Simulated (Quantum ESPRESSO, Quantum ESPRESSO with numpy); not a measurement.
# What limits the mobility in MgO, part 2 of 2

Estimate the carrier mobilities of MgO from masses, dielectric constants, phonons and deformation potentials. The cell was relaxed beforehand at this level; its volume lies 0.7 % over that of the starting entry.

Quantum ESPRESSO 7.5; DFT PBEsol, scalar-relativistic, plane waves, PseudoDojo norm-conserving pseudopotentials.

So far, mean eps_inf: step 5 (zone-centre phonons and dielectric response) 3.04.

### Step 9. Polaron and mobility models

The masses and dielectric data now enter closed formulas: Feynman's polaron for polar coupling, and, with the potentials and the stiffness, relaxation times for acoustic, polar and impurity scattering.

This step: DFT PBEsol, scalar-relativistic, plane waves, PseudoDojo norm-conserving pseudopotentials (Quantum ESPRESSO with numpy post-processing).

This step gave:

```yaml
electron_hydrogenic_level: 88.3 meV, effective-mass donor or acceptor, conductivity mass and static constant
electron_bohr_radius: 11.1 Å
froehlich_estimate_of_the_gap_shift: -344 meV, zero-point, weak-coupling estimate
```

Parabolic valleys; elastic rates added, polar scattering with in-scattering (Rode's ladder). Electrons at 300 K, model:

| n = N_ionised (cm^-3) | mobility (cm²/Vs) | \|S\| (uV/K) | conductivity (S/cm) | power factor (uW/cm K²) |
| --- | --- | --- | --- | --- |
| 1.00e15 | 362 | 911 | 0.0579 | 0.0481 |
| 1.00e16 | 347 | 715 | 0.556 | 0.284 |
| 1.00e17 | 286 | 524 | 4.58 | 1.25 |
| 1.00e18 | 171 | 334 | 27.4 | 3.07 |
| 1.00e19 | 89.9 | 145 | 144 | 3.05 |
| 1.00e20 | 61.3 | 45 | 982 | 2.01 |

Parabolic valleys; elastic rates added, polar scattering with in-scattering (Rode's ladder). Holes at 300 K, model:

| n = N_ionised (cm^-3) | mobility (cm²/Vs) | \|S\| (uV/K) | conductivity (S/cm) | power factor (uW/cm K²) |
| --- | --- | --- | --- | --- |
| 1.00e15 | 71.4 | 1067 | 0.0114 | 0.013 |
| 1.00e16 | 70.3 | 869 | 0.113 | 0.0851 |
| 1.00e17 | 64.7 | 675 | 1.04 | 0.472 |
| 1.00e18 | 47.5 | 486 | 7.62 | 1.8 |
| 1.00e19 | 27.6 | 294 | 44.2 | 3.82 |
| 1.00e20 | 16.6 | 113 | 266 | 3.39 |

Isotropic Froehlich model, one effective LO mode; binding, v, w, mass and radius near 0 K, while the mobility takes v and w at 300 K. Polarons, by row:

| carrier | Froehlich alpha | alpha hw (meV) | Feynman binding energy (meV) | v | w | model mass v²/w² (band masses) | radius (Å) | Hellwarth mobility at 300 K (cm²/Vs) |
| --- | --- | --- | --- | --- | --- | --- | --- | --- |
| electron | 1.44 | 121 | 124 | 3.12 | 2.75 | 1.28 | 23.9 | 97 |
| hole | 2.64 | 223 | 233 | 3.31 | 2.56 | 1.67 | 9.34 | 15.9 |

300 K, model. Table of mobility by carriers; values in cm²/Vs:

| carriers (cm^-3) | electron, mobility | hole, mobility |
| --- | --- | --- |
| 1.0e15 | 362 | 71.4 |
| 1.0e16 | 347 | 70.3 |
| 1.0e17 | 286 | 64.7 |
| 1.0e18 | 171 | 47.5 |
| 1.0e19 | 89.9 | 27.6 |
| 1.0e20 | 61.3 | 16.6 |

Models at n = N_ionised = 1e16 cm^-3; no intervalley or optical deformation scattering. Table of electron mobility by temperature; values in cm²/Vs:

| temperature (K) | Hellwarth polaron | acoustic | polar optical | impurity | total |
| --- | --- | --- | --- | --- | --- |
| 100 | 26100 | 4.0e5 | 2.8e5 | 6110 | 5650 |
| 150 | 1440 | 2.2e5 | 11000 | 9610 | 4260 |
| 200 | 361 | 1.4e5 | 2110 | 13400 | 1610 |
| 300 | 97 | 78000 | 366 | 21800 | 347 |
| 400 | 51.9 | 50600 | 142 | 31100 | 139 |
| 500 | 36.1 | 36200 | 78.5 | 41100 | 77.6 |
| 700 | 24 | 21900 | 39.9 | 62800 | 39.7 |

Models at n = N_ionised = 1e16 cm^-3; no intervalley or optical deformation scattering. Hole mobility against temperature; values in cm²/Vs:

| temperature (K) | Hellwarth polaron | acoustic | polar optical | impurity | total |
| --- | --- | --- | --- | --- | --- |
| 100 | 4350 | 3550 | 62300 | 3680 | 1300 |
| 150 | 239 | 1930 | 2450 | 5960 | 746 |
| 200 | 59.6 | 1260 | 471 | 8470 | 299 |
| 300 | 15.9 | 684 | 81.8 | 14000 | 70.3 |
| 400 | 8.54 | 444 | 31.7 | 20200 | 29.1 |
| 500 | 5.98 | 318 | 17.5 | 26900 | 16.5 |
| 700 | 4.06 | 192 | 8.9 | 41600 | 8.47 |

Formulas: α = (e²/4πε₀ħ)(1/ε∞ − 1/ε₀)√(m/2ħω) with the density-of-states mass of one valley; Feynman's variational v and w at temperature (Ōsaka), with Hellwarth's mobility on the conductivity mass; acoustic rate ∝ D² kT g(E)/C; Brooks–Herring impurities; elastic rates added at each energy, and the polar term solved with its in-scattering on Rode's ladder of energies E ± ħω; hydrogenic level 13.6 eV · m/ε₀² on the conductivity mass. The relaxation-time rows were computed again from the same inputs, since a first pass had left out the in-scattering and read low.

The models took:

| Item | Value |
| --- | --- |
| masses from | DFT PBEsol, scalar-relativistic, plane waves, PseudoDojo norm-conserving pseudopotentials  |
| coupling from | DFT PBEsol, scalar-relativistic, plane waves, PseudoDojo norm-conserving pseudopotentials  |
| ε∞ | 3.044  |
| ε static | 7.322  |
| LO energy | 84.36 meV, effective (Hellwarth-Biaggio B) |
| longitudinal modulus | 207.9 GPa |
| potential reference | deepest semicore band  |
| electron DOS mass | 0.348 m_e, one valley and band |
| electron conductivity mass | 0.348 m_e |
| electron valleys or bands | 1  |
| electron deformation potential | 1.51 eV (0.5 at least) |
| hole DOS mass | 1.18 m_e, one valley and band |
| hole conductivity mass | 0.85 m_e |
| hole valleys or bands | 1  |
| hole deformation potential | 4.13 eV (0.5 at least) |

### Step 10. Summary of results

* electron polaron: α = 1.44, binding 124 meV, Hellwarth mobility (polar modes) 97 cm²/Vs at 300 K
* hole polaron: α = 2.64, binding 233 meV, Hellwarth mobility (polar modes) 15.9 cm²/Vs at 300 K
* electron mobility, model, 300 K, 1e17 cm⁻³: 286 cm²/Vs
* hole mobility, model, 300 K, 1e17 cm⁻³: 64.7 cm²/Vs
* electron hydrogenic level: 88.3 meV, effective-mass donor or acceptor, conductivity mass and static constant
* electron bohr radius: 11.1 Å
* Fröhlich estimate of the gap shift: -344 meV, zero-point, weak-coupling estimate

**Reading.** The relaxation-time mobilities include in-scattering, computed again from the inputs after a first pass without it. Both carriers couple with intermediate strength, and form large polarons of raised mass. The continuum model cannot tell whether a carrier traps itself on a few atoms, as holes do in many halides and oxides. Two models stand side by side: the polaron model dresses the carrier and counts polar modes alone, while the relaxation-time model keeps the bare mass and adds acoustic and impurity scattering, so their mobilities need not agree. Hellwarth's formula also reads low where kT is well under the phonon energy, by about 3kT/2ħω. For electrons at 300 K and 1e16 cm⁻³ the polar optical scattering limits the model's mobility. For holes at 300 K and 1e16 cm⁻³ the polar optical scattering limits the model's mobility. The masses differ strongly by direction, which one averaged mobility hides. These are closed-form models on parabolic, isotropic bands, good for trends. They leave out intervalley, optical deformation and piezoelectric scattering, so where polar coupling is weak the mobilities can be several times too high, for holes up to ten times. Semilocal functionals usually give gaps that are too small, and light masses that are too light along with them.

Measured cost of this study's runs, whether or not they are used above (PBEsol, MgO, 4 atoms, cutoff 84 Ry), on shared hosts:

| program | run | k-mesh | hardware | runs | wall time |
| --- | --- | --- | --- | --- | --- |
| Quantum ESPRESSO's pw.x | SCF | 9×9×6 | 4 MPI ranks of Arm Neoverse V1 | 1 | 14 s |
| Quantum ESPRESSO's pw.x | bands at fixed density | – | 4 MPI ranks of Arm Neoverse V1 | 1 | 23 s |
| Quantum ESPRESSO's ph.x | phonons by linear response | 9×9×6 | 4 MPI ranks of Arm Neoverse V1 | 1 | 7 min |
| Quantum ESPRESSO's dynmat.x | zone-centre modes, IR and Raman | 9×9×6 | 1 thread of Arm Neoverse V1 | 3 | 0.45 s each |

Each time is that of one step. Some steps read the files of earlier runs, which need not all be listed here.

[Launcher and loader lines and one remark on files are left out of these logs.]

[Logs are printed without paths, hosts, clocks, repeated set-up lines and the standing remarks that a program may print on its own settings, such as how far it seeks lower states.]

[Hosts, paths, dates, database ids (printed as entryN), source tags and the programs' standing remarks are cut or masked in the printed files.]
